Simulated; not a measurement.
**SiC (F-43m): Ge_Si, q = +1**

Wanted: the geometry of Ge_Si at charge +1 in SiC (F-43m), and the states that it brings. We take a cell of 54 host atoms with 1 Si taken out and 1 Ge put in.

Main program and level: unnamed code; plane-wave PAW DFT, r2SCAN; relaxation and single points of a defect supercell at fixed charge in a uniform background.

## 1. Set-up

The cell holds 54 atoms: 26 Si, 27 C and 1 Ge. Cell: a = 9.242 Å, b = 9.242 Å, c = 9.242 Å, α = 60.0°, β = 60.0°, γ = 60.0°. It derives from SiC (space group F-43m). Nearest the centre at fractional (0.333, 0.667, 0.667): Ge35 at 0.00 Å, C30 at 1.89 Å, C34 at 1.89 Å, C36 at 1.89 Å, C18 at 1.89 Å, Si25 at 3.08 Å, Si23 at 3.08 Å, Si13 at 3.08 Å. The cell carries charge +1.

Coordinates:

```xyz
54
Lattice="0.0000 6.5349 6.5349 6.5349 0.0000 6.5349 6.5349 6.5349 0.0000" Properties=species:S:1:pos:R:3 pbc="T T T"
Si    0.0000    0.0000    0.0000
C     1.0891    1.0891    1.0891
Si    2.1783    2.1783    0.0000
C     3.2674    3.2674    1.0891
Si    4.3566    4.3566    0.0000
C     5.4457    5.4457    1.0891
Si    2.1783    0.0000    2.1783
C     3.2674    1.0891    3.2674
Si    4.3566    2.1783    2.1783
C     5.4457    3.2674    3.2674
Si    6.5349    4.3566    2.1783
C     7.6240    5.4457    3.2674
Si    4.3566    0.0000    4.3566
C     5.4457    1.0891    5.4457
Si    6.5349    2.1783    4.3566
C     7.6240    3.2674    5.4457
Si    8.7132    4.3566    4.3566
C     9.8023    5.4457    5.4457
Si    0.0000    2.1783    2.1783
C     1.0891    3.2674    3.2674
Si    2.1783    4.3566    2.1783
C     3.2674    5.4457    3.2674
Si    4.3566    6.5349    2.1783
C     5.4457    7.6240    3.2674
Si    2.1783    2.1783    4.3566
C     3.2674    3.2674    5.4457
Si    4.3566    4.3566    4.3566
C     5.4457    5.4457    5.4457
Si    6.5349    6.5349    4.3566
C     7.6240    7.6240    5.4457
Si    4.3566    2.1783    6.5349
C     5.4457    3.2674    7.6240
Si    6.5349    4.3566    6.5349
C     7.6240    5.4457    7.6240
Ge    8.7132    6.5349    6.5349
C     9.8023    7.6240    7.6240
Si    0.0000    4.3566    4.3566
C     1.0891    5.4457    5.4457
Si    2.1783    6.5349    4.3566
C     3.2674    7.6240    5.4457
Si    4.3566    8.7132    4.3566
C     5.4457    9.8023    5.4457
Si    2.1783    4.3566    6.5349
C     3.2674    5.4457    7.6240
Si    4.3566    6.5349    6.5349
C     5.4457    7.6240    7.6240
Si    6.5349    8.7132    6.5349
C     7.6240    9.8023    7.6240
Si    4.3566    4.3566    8.7132
C     5.4457    5.4457    9.8023
Si    6.5349    6.5349    8.7132
C     7.6240    7.6240    9.8023
Si    8.7132    8.7132    8.7132
C     9.8023    9.8023    9.8023
```

The host's dielectric constants go in as inputs: 7.06 for the electrons alone, 10.43 with the ions, computed on the host (DFPT, PBEsol, on the r2SCAN cell), and a cell off the functional's own equilibrium shifts the ionic part.

The cell's shortest repeat is 9.2 Å.

Spin is on, and the cell's moment is fixed at 1 μB.

## 2. Relaxation, r2SCAN

Random displacements of about 0.05 Å break the site symmetry at the start, so that the relaxation can reach a distorted minimum if there is one. Forces are taken on a 2×2×2 shifted mesh. The cell holds 1 electron fewer than the neutral one, with a uniform background that keeps it neutral on the whole. The electron count is odd, so at least one spin is unpaired; this run locks the moment at 1 μB.

Input file qp1_M1.relax/input.yaml:

```yaml
crystal:
  lattice:
    - [0.0, 2.17829624, 2.17829624]
    - [2.17829624, 0.0, 2.17829624]
    - [2.17829624, 2.17829624, 0.0]
  atoms:
    - { symbol: Si, position: [0.0, 0.0, 0.0] }
    - { symbol: C, position: [0.25, 0.25, 0.25] }
  supercell: [3, 3, 3]
  defects: [{ substitution: { at: 34, symbol: Ge } }]
total_charge: 1
basis:
  ecutwfc: 500
  xc_grid: 2
hamiltonian:
  xc: r2scan
  pseudopotentials: { kind: paw, paw: { folder: soft_1 } }
kpoints:
  mp_grid: { grid: [2, 2, 2], shift: [0.5, 0.5, 0.5] }
magnetization:
  spin_polarized: true
  initial_magnetization: 1
  spin_locking: { lock_magnetization: hard }
scf:
  occupations: { method: fixed }
  max_iter: 80
output:
  forces: true
  charged_corrections: { epsilon: 7.06, static_epsilon: 10.43 }
relax:
  f_tol: 0.02
  max_steps: 80
  random_displacement: { amplitude: 0.05, seed: 5045 }
checkpoint:
  write: "../qp1_M1.relax.run"
  compress: false
  write_wavefunctions: true
  write_every: 100000
```

The run is started by

```
dft run input.yaml --threads 4 --pin off --max-ram 7536MiB --backend cpu --events-out ev --progress --plain --runs-dir out
```

Numbers of over 12 decimals in the logs are rounded to 6 here.

The log of the run:

```text
[... repeated set-up lines and file paths are left out, and long positions are rounded to six places ...]
Warning: This run holds its total moment fixed (magnetization.spin_locking.lock_magnetization: hard) and mixes its density by anderson or broyden (scf.mixing.algorithm, typed or taken by auto). [...]
Engine: dft, aarch64-unknown-linux-gnu
Pseudopotentials: kind: paw
Pseudopotential: Si, paw, valence charge 4, recommended cutoff 500 eV (meta_gga), soft_1/Si.paw
Pseudopotential: C, paw, valence charge 4, recommended cutoff 500 eV (meta_gga), soft_1/C.paw
Pseudopotential: Ge, paw, valence charge 14, recommended cutoff 500 eV (meta_gga), soft_1/Ge.paw
Functional definition: r2SCAN
  parameter k0 = 0.174
  parameter k1 = 0.065
  parameter a1 = 4.9479
  exchange = r2scan_x(k0 = k0, k1 = k1, a1 = a1)
  correlation = r2scan_c
Crystal: 54 atoms, lattice volume = 558.142 Å³
Basis set: ecut = 500 eV, 14163 PW (Γ), exchange–correlation on 144×144×144 points (8 copies of the dense FFT grid, shifted against one another)
Bands: 167, of which v1, the nominal top of the filled ones, is band 113 counted from 1 (112 counted from 0)
Symmetry: 1 space group operations
k-points: 4 of 8 (time reversal used)
Non-local potential: Si, projectors of the file, l = 0: 2, l = 1: 2, l = 2: 1
Non-local potential: C, projectors of the file, l = 0: 2, l = 1: 2, l = 2: 1
Non-local potential: Ge, projectors of the file, l = 0: 2, l = 1: 2, l = 2: 3, l = 3: 1
PAW form: soft (Blöchl's): semilocal exchange-correlation on the pseudo side does not see the compensation charge
PAW frozen core: Si, regenerated for the run's functional (the file was generated under x = pbe(κ = 0.804, μ = 0.219515), c = pbe(β = 0.066725))
PAW frozen core: C, regenerated for the run's functional (the file was generated under x = pbe(κ = 0.804, μ = 0.219515), c = pbe(β = 0.066725))
PAW frozen core: Ge, regenerated for the run's functional (the file was generated under x = pbe(κ = 0.804, μ = 0.219515), c = pbe(β = 0.066725))
PAW one-centre angular grid: Si, 302 points (default); XC on 160 Gauss nodes
PAW one-centre angular grid: C, 302 points (default); XC on 219 of its mesh's 2255 points in the sphere
PAW one-centre angular grid: Ge, 590 points (default); XC on 160 Gauss nodes
Initial density: superposition of atomic densities (chi_scale 0.1, normalization cell)
Starting moments: Σ|m| = 1 μB on 54 of 54 sites
Initial wavefunctions: pseudopotential atomic-orbital guess
Functional: x = r2scan, c = r2scan; τ floored in thin density (d = 2e-4 eV/Å³)
SCF iter   1: F=—  HF=-27773.457327 eV  |F-HF|=—  |Δ(HF+E_count)|=         —  Δρ=7.37e-2 (↑7.37e-2 ↓7.21e-2)  dr2=1.46e2  dr2_τ=3.76e0  dr2_m=1.00e-2  M=1.000 μB ∫|m|=1.001 μB  β_m=1.20  ethr=3.10e-3  ⟨swp⟩=5.0  Hψ=4615  notcnv=0  defer=408
preconditioner: auto → Resta (q_TF=auto, 2.345 Å⁻¹)  ε∞=3.7  [insulator: Δε(μ)=0.029 eV  Ē_g=14.406 eV  n_scr=112 (ndim 8)  ℏωp=23.6 eV  f_vac=0.000  ε∞_Penn≈3.7]
spin=Collinear: Resta preconditioning applied to the charge; magnetization (m = ρ↑ − ρ↓) channel mixes plain (no charge-response kernel on spin).
SCF iter   2: F=—  HF=-27744.158718 eV  |F-HF|=—  |Δ(HF+E_count)|=    2.93e1  Δρ=4.25e-2 (↑4.25e-2 ↓4.22e-2)  dr2=4.77e1  dr2_τ=1.98e-1  dr2_m=3.88e-4  M=1.000 μB ∫|m|=1.144 μB  β_m=1.20  ethr=3.10e-3  ⟨swp⟩=3.0  Hψ=2312  notcnv=0  defer=414  κ⁻¹=1.0e0(r=1)
SCF iter   3: F=—  HF=-27735.113694 eV  |F-HF|=—  |Δ(HF+E_count)|=    9.05e0  Δρ=1.58e-2 (↑1.58e-2 ↓1.58e-2)  dr2=3.88e0  dr2_τ=1.78e-2  dr2_m=3.62e-4  M=1.000 μB ∫|m|=1.217 μB  β_m=1.20  ethr=3.10e-3  ⟨swp⟩=3.0  Hψ=1883  notcnv=0  defer=414  κ⁻¹=6.0e-2(r=2)
SCF iter   4: F=—  HF=-27735.501522 eV  |F-HF|=—  |Δ(HF+E_count)|=   3.88e-1  Δρ=1.05e-2 (↑1.05e-2 ↓1.05e-2)  dr2=1.39e0  dr2_τ=7.53e-3  dr2_m=3.19e-5  M=1.000 μB ∫|m|=1.181 μB  β_m=1.20  ethr=1.73e-3  ⟨swp⟩=2.9  Hψ=1996  notcnv=0  defer=415  κ⁻¹=3.3e-3(r=3)
SCF iter   5: F=—  HF=-27735.735625 eV  |F-HF|=—  |Δ(HF+E_count)|=   2.34e-1  Δρ=1.18e-3 (↑1.11e-3 ↓1.18e-3)  dr2=1.79e-2  dr2_τ=3.82e-4  dr2_m=1.67e-4  M=1.000 μB ∫|m|=1.133 μB  β_m=1.20  ethr=6.17e-4  ⟨swp⟩=3.0  Hψ=1834  notcnv=0  defer=414  κ⁻¹=5.2e-5(r=4)
SCF iter   6: F=—  HF=-27735.737126 eV  |F-HF|=—  |Δ(HF+E_count)|=   1.50e-3  Δρ=6.49e-4 (↑6.39e-4 ↓6.49e-4)  dr2=6.21e-3  dr2_τ=4.13e-5  dr2_m=2.00e-5  M=1.000 μB ∫|m|=1.158 μB  β_m=1.20  ethr=7.95e-6  ⟨swp⟩=2.0  Hψ=1868  notcnv=0  defer=420  κ⁻¹=2.5e-5(r=5)
SCF iter   7: F=—  HF=-27735.738201 eV  |F-HF|=—  |Δ(HF+E_count)|=   1.07e-3  Δρ=3.01e-4 (↑2.94e-4 ↓3.01e-4)  dr2=1.15e-3  dr2_τ=8.70e-6  dr2_m=1.41e-5  M=1.000 μB ∫|m|=1.165 μB  β_m=1.20  ethr=2.76e-6  ⟨swp⟩=2.5  Hψ=2252  notcnv=0  defer=420  κ⁻¹=4.8e-6(r=6)
SCF iter   8: F=—  HF=-27735.738610 eV  |F-HF|=—  |Δ(HF+E_count)|=   4.09e-4  Δρ=1.14e-4 (↑1.08e-4 ↓1.14e-4)  dr2=1.84e-4  dr2_τ=1.40e-6  dr2_m=2.97e-6  M=1.000 μB ∫|m|=1.157 μB  β_m=1.20  ethr=5.10e-7  ⟨swp⟩=2.4  Hψ=1812  notcnv=0  defer=420  κ⁻¹=2.3e-6(r=7)
SCF iter   9: F=—  HF=-27735.738725 eV  |F-HF|=—  |Δ(HF+E_count)|=   1.15e-4  Δρ=3.28e-5 (↑3.28e-5 ↓3.16e-5)  dr2=1.98e-5  dr2_τ=1.24e-7  dr2_m=3.77e-7  M=1.000 μB ∫|m|=1.156 μB  β_m=1.20  ethr=8.18e-8  ⟨swp⟩=2.6  Hψ=1884  notcnv=0  defer=420  κ⁻¹=2.1e-7(r=8)
SCF iter  10: F=—  HF=-27735.738722 eV  |F-HF|=—  |Δ(HF+E_count)|=   3.69e-6  Δρ=1.81e-5 (↑1.79e-5 ↓1.81e-5)  dr2=5.14e-6  dr2_τ=3.19e-8  dr2_m=6.12e-8  M=1.000 μB ∫|m|=1.157 μB  β_m=1.20  ethr=4.44e-9  ⟨swp⟩=4.0  Hψ=3607  notcnv=0  κ⁻¹=1.1e-7(r=8)
SCF iter  11: F=—  HF=-27735.738718 eV  |F-HF|=—  |Δ(HF+E_count)|=   3.26e-6  Δρ=7.84e-6 (↑7.65e-6 ↓7.84e-6)  dr2=8.54e-7  dr2_τ=8.68e-9  dr2_m=2.90e-8  M=1.000 μB ∫|m|=1.157 μB  β_m=1.20  ethr=2.28e-9  ⟨swp⟩=3.1  Hψ=3128  notcnv=0  κ⁻¹=2.0e-7(r=8)
SCF iter  12: F=-27735.738719 eV  HF=-27735.738719 eV  |F-HF|=1.03e-7  |Δ(HF+E_count)|=   1.82e-7  Δρ=3.51e-6 (↑3.51e-6 ↓3.44e-6)  dr2=2.13e-7  dr2_τ=1.41e-9  dr2_m=1.88e-9  M=1.000 μB ∫|m|=1.157 μB  ethr=3.80e-10  ⟨swp⟩=3.0  Hψ=2747  notcnv=0
SCF 1 converged in 12 iterations: F = -27735.738719 eV  dr2 = 2.13e-7
  greatest PAW one-centre occupation: 0.998 electrons in one spin orbital (limit 2), on the Ge atom at site 34 (counted from 0), in its partial waves of l = 2
relax step   1: F+E_penalty+E_count = -27735.73871872 eV  Δ(F+E_penalty+E_count) = +0.000e0 eV  max|allowed force component| = 2.757e0 eV/Å  Δτ_max = 0.0000 Å  (12 SCF iters, dr2 threshold 1.00e-5 eV, accepted)
[... the SCF cycles and remarks between the steps are left out from here to the last step ...]
[...]
SCF iter   5: F=—  HF=-27737.695638 eV  |F-HF|=—  |Δ(HF+E_count)|=   1.60e-4  Δρ=3.37e-5 (↑3.19e-5 ↓3.37e-5)  dr2=1.37e-5  dr2_τ=9.65e-8  dr2_m=3.39e-7  M=1.000 μB ∫|m|=1.160 μB  β_m=1.20  ethr=4.30e-8  ⟨swp⟩=2.0  Hψ=1632  notcnv=0  defer=403  κ⁻¹=2.9e-4(r=4)
SCF iter   6: F=—  HF=-27737.695645 eV  |F-HF|=—  |Δ(HF+E_count)|=   7.81e-6  Δρ=1.38e-5 (↑1.38e-5 ↓1.35e-5)  dr2=2.92e-6  dr2_τ=1.90e-8  dr2_m=2.89e-8  M=1.000 μB ∫|m|=1.160 μB  β_m=1.20  ethr=6.07e-9  ⟨swp⟩=2.0  Hψ=1618  notcnv=0  defer=403  κ⁻¹=1.5e-4(r=5)
SCF iter   7: F=—  HF=-27737.695646 eV  |F-HF|=—  |Δ(HF+E_count)|=   1.16e-6  Δρ=3.92e-6 (↑3.92e-6 ↓3.61e-6)  dr2=1.95e-7  dr2_τ=2.89e-9  dr2_m=2.01e-8  M=1.000 μB ∫|m|=1.160 μB  β_m=1.20  ethr=1.30e-9  ⟨swp⟩=2.0  Hψ=1688  notcnv=0  defer=403  κ⁻¹=3.5e-5(r=6)
SCF iter   8: F=—  HF=-27737.695647 eV  |F-HF|=—  |Δ(HF+E_count)|=   1.98e-7  Δρ=2.23e-6 (↑2.16e-6 ↓2.23e-6)  dr2=6.98e-8  dr2_τ=4.74e-10  dr2_m=1.42e-9  M=1.000 μB ∫|m|=1.160 μB  β_m=1.20  ethr=4.44e-11  ⟨swp⟩=4.0  Hψ=3811  notcnv=0  κ⁻¹=3.3e-6(r=7)
SCF iter   9: F=—  HF=-27737.695647 eV  |F-HF|=—  |Δ(HF+E_count)|=   5.71e-8  Δρ=1.27e-6 (↑1.19e-6 ↓1.27e-6)  dr2=1.67e-8  dr2_τ=1.70e-10  dr2_m=4.77e-10  M=1.000 μB ∫|m|=1.160 μB  β_m=1.20  ethr=3.10e-11  ⟨swp⟩=3.2  Hψ=3223  notcnv=0  κ⁻¹=8.1e-7(r=8)
SCF iter  10: F=-27737.695647 eV  HF=-27737.695647 eV  |F-HF|=2.11e-9  |Δ(HF+E_count)|=   1.76e-8  Δρ=6.08e-7 (↑6.08e-7 ↓5.48e-7)  dr2=3.71e-9  dr2_τ=2.79e-11  dr2_m=7.23e-11  M=1.000 μB ∫|m|=1.160 μB  ethr=7.43e-12  ⟨swp⟩=3.0  Hψ=2908  notcnv=0
SCF 5 converged in 10 iterations: F = -27737.695647 eV  dr2 = 3.71e-9
relax step   5: F+E_penalty+E_count = -27737.69564676 eV  Δ(F+E_penalty+E_count) = -1.575e-3 eV  max|allowed force component| = 1.907e-2 eV/Å  Δτ_max = 0.0047 Å  (10 SCF iters, accepted)
NSCF: frozen V_eff on 4 k-points
the band table was solved once a step of the walk had ended and its energy, with any forces and stress, was formed, with the checks that follow a solve (7801 applications of the Hamiltonian). They found nothing against the state; [...]
iter 1 solved again at ethr=1.64e-12 eV; its pass at ethr=3.10e-3 eV (dr2=3.68e-9 eV) is discarded
SCF iter   1: F=—  HF=-27737.695647 eV  |F-HF|=—  |Δ(HF+E_count)|=         —  Δρ=6.06e-7 (↑6.06e-7 ↓5.48e-7)  dr2=3.69e-9  dr2_τ=2.78e-11  dr2_m=7.05e-11  M=1.000 μB ∫|m|=1.160 μB  β_m=1.20  ethr=1.64e-12  ⟨swp⟩=2.9  Hψ=4735  notcnv=0
SCF iter   2: F=-27737.695647 eV  HF=-27737.695647 eV  |F-HF|=1.27e-9  |Δ(HF+E_count)|=   1.26e-9  Δρ=4.18e-7 (↑4.18e-7 ↓3.94e-7)  dr2=1.86e-9  dr2_τ=1.06e-11  dr2_m=9.74e-12  M=1.000 μB ∫|m|=1.160 μB  ethr=1.64e-12  ⟨swp⟩=2.0  Hψ=2248  notcnv=0
SCF 6 converged in 2 iterations: F = -27737.695647 eV  dr2 = 1.86e-9
NSCF: frozen V_eff on 4 k-points
the band table was solved once a step of the walk had ended and its energy, with any forces and stress, was formed, with the checks that follow a solve (4934 applications of the Hamiltonian). They found nothing against the state; [...]
SCF converged after 2 iterations
Stability not checked: this state was not tested for a lower state beside it, because the mixer in use, unlike msr1, does not test its closes by its own steps (another_mixer; see scf.mixing.algorithm and scf.lower_state_search)
Magnetization: 1.0000 μB (113.0000 up, 112.0000 down)
Absolute magnetization: 1.1632 μB (∫|ρ↑−ρ↓|, with the PAW one-centre terms)
Spin contamination: 0.0008 ħ² per cell (⟨S²⟩ above its minimum at these occupations)
Per-site moments (μB) at R_I (Å): [(0.000998942, 0.776274), (0.023470, 0.776274), (0.000969097, 0.776278), [... 51 left out ...]
Free energy (F): -27737.695647 eV
Harris-Foulkes:  -27737.695647 eV  (|F-HF|=1.27e-9)
Internal energy: -27737.695647 eV  (E = F + TS)
E sigma→0 (E₀):  -27737.695647 eV
Fermi energy:    9.443971 (↑ 9.373281, ↓ 9.443971) eV
--- Per-component energies (eV) ---
  E_band       = 555.270524
  E_kinetic    = 3644.064479
  E_local      = -5272.844317  (includes V_loc(G=0)·N_el)
  E_nonlocal   = 1387.248937
  E_hartree    = 2194.978999
  E_xc         = -2740.369688
  E_vxc        = -3181.645502  (∫ρ·V_xc dr)
  E_paw        = -18248.734948  (= ΣΔE_a)
  E_vpaw       = -559.980654  (= ΣTr[D̂ρ^β])
  E_aug_tail   = 0.000372  (compensation charges beyond the density's cutoff)
  E_vtau       = 148.469270  (kinetic-family band-sum trace: ∫τ·v_τ [+ j·A + Jᵃ·Aᵃ] dr)
  E_ewald      = -8698.297564
  E_core_change = -3.741916  (= ΣΔE_core)
  E_smearing   = -0.000000  (= −TS)
  E_closure    = 0.000000  (closes the sum)
  E_deformation_potential = 18.200822  (in the stress; not in F)
  Σ components = -27737.695647   (vs F -27737.695647, Δ=0.00e0)
--- Forces (eV/Å), atoms counted from 1 ---
  atom   1  Si     0.00224295     0.00500040    -0.00613026
  atom   2  C     -0.00158065     0.00343066     0.00266053
  [... 2 atoms left out ...]
  atom   5  Si    -0.00700909     0.01078516     0.00091936
  [... 7 atoms left out ...]
  atom  13  Si    -0.00312115     0.00605010     0.00877209
  [... 4 atoms left out ...]
  atom  18  C     -0.00050073    -0.00020635     0.00486542
  [... 4 atoms left out ...]
  atom  23  Si    -0.00007102    -0.01088271    -0.00059550
  [... 6 atoms left out ...]
  atom  30  C     -0.00706355     0.00194788    -0.00325281
  atom  31  Si     0.00421674     0.00248806    -0.01466102
  [... 2 atoms left out ...]
  atom  34  C     -0.00048909    -0.00099268     0.00717923
  atom  35  Ge    -0.00055602    -0.00578213    -0.00611629
  atom  36  C     -0.00396044    -0.00366514     0.00022443
  [... 16 atoms left out ...]
  atom  53  Si     0.00328229    -0.00443580     0.00343785
  [... 1 atom left out ...]
  max |Σ_I F_I| component: 5.79e-3 eV/Å
--- Charged-cell corrections in eV (Makov–Payne, q = +1.000 e, ε = 10.430) ---
  F (periodic)     = -27737.695647  (uncorrected; the corrections below are reported, never added to it)
  E_corr1          = +0.242156  (monopole, q²α_M/2εL)
  F Makov-Payne    = -27737.453491  (F + E_corr1; no measured alignment; for a localised charge, not one spread in a band: unchecked)
  no potential alignment in this run, which stands beside a crystal: run the host's input off dft write-host-input, and read the two finished runs by dft place-levels (neither reads a slab, a wire or a sheet, whose cell leaves a vacuum)
--- Band table (eV; the first three rows and the last of 8) ---
  k-point 0 ↑: bands = ["-14.8647", "-14.8622", "-14.8578", "-14.7783", [... 159 left out ...] "18.0219", "18.0331", "18.4674", "18.5302"]
  k-point 1 ↑: bands = ["-14.8647", "-14.8622", "-14.8578", "-14.7783", [... 159 left out ...] "18.0568", "18.1079", "18.1564", "18.2215"]
  [... further k-points left out ...]
--- Relaxed structure (5 steps of the walk, 4 accepted, 0 SCFs on fresh bases) ---
  F+E_penalty+E_count = -27737.69564676 eV   max|allowed force component| = 1.907e-2 eV/Å
  atoms:
    - { symbol: Si, position: [0.000432, 0.000556, -0.000583] }
    - { symbol: C, position: [0.083658, 0.083788, 0.082352] }
    [... 2 atoms left out ...]
    - { symbol: Si, position: [-0.000829, 0.001639, 0.666205] }
    [... 7 atoms left out ...]
    - { symbol: Si, position: [-0.000734, 0.667197, 0.000568] }
    [... 4 atoms left out ...]
    - { symbol: C, position: [0.075268, 0.753228, 0.751694] }
    [... 4 atoms left out ...]
    - { symbol: Si, position: [0.333888, 0.001573, 0.666262] }
    [... 6 atoms left out ...]
    - { symbol: C, position: [0.419788, 0.408816, 0.751653] }
    - { symbol: Si, position: [0.333943, 0.667321, 0.000442] }
    [... 2 atoms left out ...]
    - { symbol: C, position: [0.419783, 0.753242, 0.407119] }
    - { symbol: Ge, position: [0.333859, 0.667242, 0.666209] }
    - { symbol: C, position: [0.419739, 0.753183, 0.751693] }
    [... 16 atoms left out ...]
    - { symbol: Si, position: [0.668213, 0.667225, 0.666251] }
    [... 1 atom left out ...]
```

It took 6.4 min on 4 threads of Arm Neoverse V1, shared host; peak memory 3.4 GiB; 25 min of CPU time.

The steps of the relaxation:

| step | energy less that of the first step (eV) | largest force component (eV/Å) |
| --- | --- | --- |
| 1 | 0.0000 | 2.7574 |
| 2 | -1.4501 | 1.0643 |
| 3 | -1.9554 | 0.0651 |
| 4 | -1.9048 | 0.3368 |
| 5 | -1.9569 | 0.0191 |

Relaxation step 4 was tried and not accepted.

The atoms that moved most (Å, from the sites as typed, ahead of the random displacement, the mean shift of all atoms taken out):

```csv
atom,dx,dy,dz,length
C34,-0.039,-0.039,0.036,0.066
C18,0.034,-0.039,-0.037,0.064
C30,-0.039,0.034,-0.037,0.063
C36,0.034,0.034,0.035,0.059
Si31,0.009,0.009,0.003,0.013
Si23,0.010,0.004,0.008,0.013
Si53,0.003,0.010,0.008,0.013
Si47,-0.006,0.010,0.000,0.012
```

The largest force component ends at 0.0191 eV/Å, within the tolerance of 0.02 eV/Å. The energy fell by 1.96 eV, counted from the randomly displaced start.

Neighbours of Ge35 at the end:

| atom | distance (Å) |
| --- | --- |
| C36 | 1.942 |
| C30 | 1.950 |
| C18 | 1.951 |
| C34 | 1.955 |
| Si31 | 3.090 |
| Si53 | 3.090 |
| Si23 | 3.090 |
| Si25 | 3.091 |
| Si13 | 3.091 |
| Si51 | 3.091 |
| Si21 | 3.092 |
| Si5 | 3.092 |
| Si47 | 3.092 |
| Si29 | 3.093 |
| Si17 | 3.093 |
| Si33 | 3.094 |

[end of part 1 of 2]

[Logs are printed without paths, hosts, clocks, repeated set-up lines and the standing remarks that a program may print on its own settings, such as how far it seeks lower states.]

[Hosts, paths, dates, database ids (printed as entryN), source tags and the programs' standing remarks are cut or masked in the printed files.]

[A defect's name tells the site on which it was built; relaxed atoms can leave that site.]

[For some hosts the program warned that the k-mesh of the response run may be too coarse for force constants and the static dielectric constant; such warnings are not shown here.]
